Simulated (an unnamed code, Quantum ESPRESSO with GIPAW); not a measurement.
# From a shielding tensor to span, skew and asymmetry: 19F in K3GaF6

A GIPAW calculation (PBE, plane-wave PAW, Quantum ESPRESSO with GIPAW in a patched development version; no macroscopic shape term) gives this shielding tensor, in ppm and Cartesian axes, for one F site of K3GaF6 (atom 5; bound to GaK5; site symmetry 4mm):

```
    280.14        0.00        0.00
      0.00      280.14        0.00
      0.00        0.00      367.86
```

The cell is the Fm-3m form of a database entry, static and at 0 K.

Shifts follow from reference lines fitted to measured solids with this functional and these files. 19F: δ = (115.5 − σ) / 1.179, zero at CFCl3, fitted to 7 measured values, from BaF2, CdF2, KF, LiF, MgF2, NaF and ZnF2, with a scatter of 6.5 ppm r.m.s. (CaF2 fall off this line, as semilocal functionals put their cations' empty d or f shells too low, and are left out), on σ without the shape term. Kinds of site that fitted badly were split off after the misses were seen, so the scatter is that of the points kept.

**Task.** Find the isotropic shielding, the principal values, span and skew, and the reduced anisotropy and asymmetry, and turn them into shifts.

1. The isotropic value is a third of the trace: (280.14 + 280.14 + 367.86) / 3 = 309.4 ppm.

2. Line positions depend to first order on the symmetric part alone, (σ + σᵀ)/2, which here differs from the tensor by rounding at most. Less the isotropic value it is

```
    -29.24        0.00        0.00
      0.00      -29.24        0.00
      0.00        0.00       58.48
```

3. For this traceless matrix D, let p = tr(D²)/6 = 855.0 and q = det(D)/2 = 25000. With φ = arccos(q / p^(3/2)) / 3 = 0.00°, the eigenvalues are 2√p cos(φ + 120°·m): 58.5, -29.2 and -29.2. So σ11 = 280.1, σ22 = 280.1 and σ33 = 367.9 ppm.

4. Span Ω = σ33 − σ11 = 87.7 ppm. Skew κ = 3(σ_iso − σ22)/Ω = 1.00.

5. In the Haeberlen order, zz is the value farthest from σ_iso (367.9), yy the nearest (280.1). The reduced anisotropy is σ_zz − σ_iso = 58.5 ppm and η = (σ_yy − σ_xx)/(σ_zz − σ_iso) = 0.00. η = 0 and κ = ±1 follow from the axis through the site.

6. On the shift scale δ = (115.5 − σ) / 1.179: δ_iso = -164.4 ppm, δ11 = -139.6, δ22 = -139.6, δ33 = -214.0 ppm. From the shielding alone, a static powder pattern of a rigid site has its edges at δ11 and δ33 and its peak at δ22; dipolar couplings among these abundant spins would blur it. The line's scatter, 6.5 ppm, is the least error to expect on δ_iso. The slope was fitted to isotropic values, so its use on principal values is an assumption.

Wall times in the study that this comes from, which may hold more runs than are used here (PBE, K3GaF6, 10 atoms, k-mesh 3×3×3, cutoff 70 Ry), all on 4 MPI ranks of Arm Neoverse V1, shared host:

| program | run | wall time |
| --- | --- | --- |
| Quantum ESPRESSO's pw.x | SCF | 38 s |
| Quantum ESPRESSO's gipaw.x | NMR shieldings | 6.8 min |

Each time is that of one step. Some steps read the files of earlier runs, which need not all be listed here.

[Banner, clock, file and message-heading lines were taken out of the pw.x and gipaw.x logs.]

[Logs are printed without paths, hosts, clocks, repeated set-up lines and the standing remarks that a program may print on its own settings, such as how far it seeks lower states.]

[Hosts, paths, dates, database ids (printed as entryN), source tags and the programs' standing remarks are cut or masked in the printed files.]

[This study's Quantum ESPRESSO runs used a patched development version (8.0dev).]
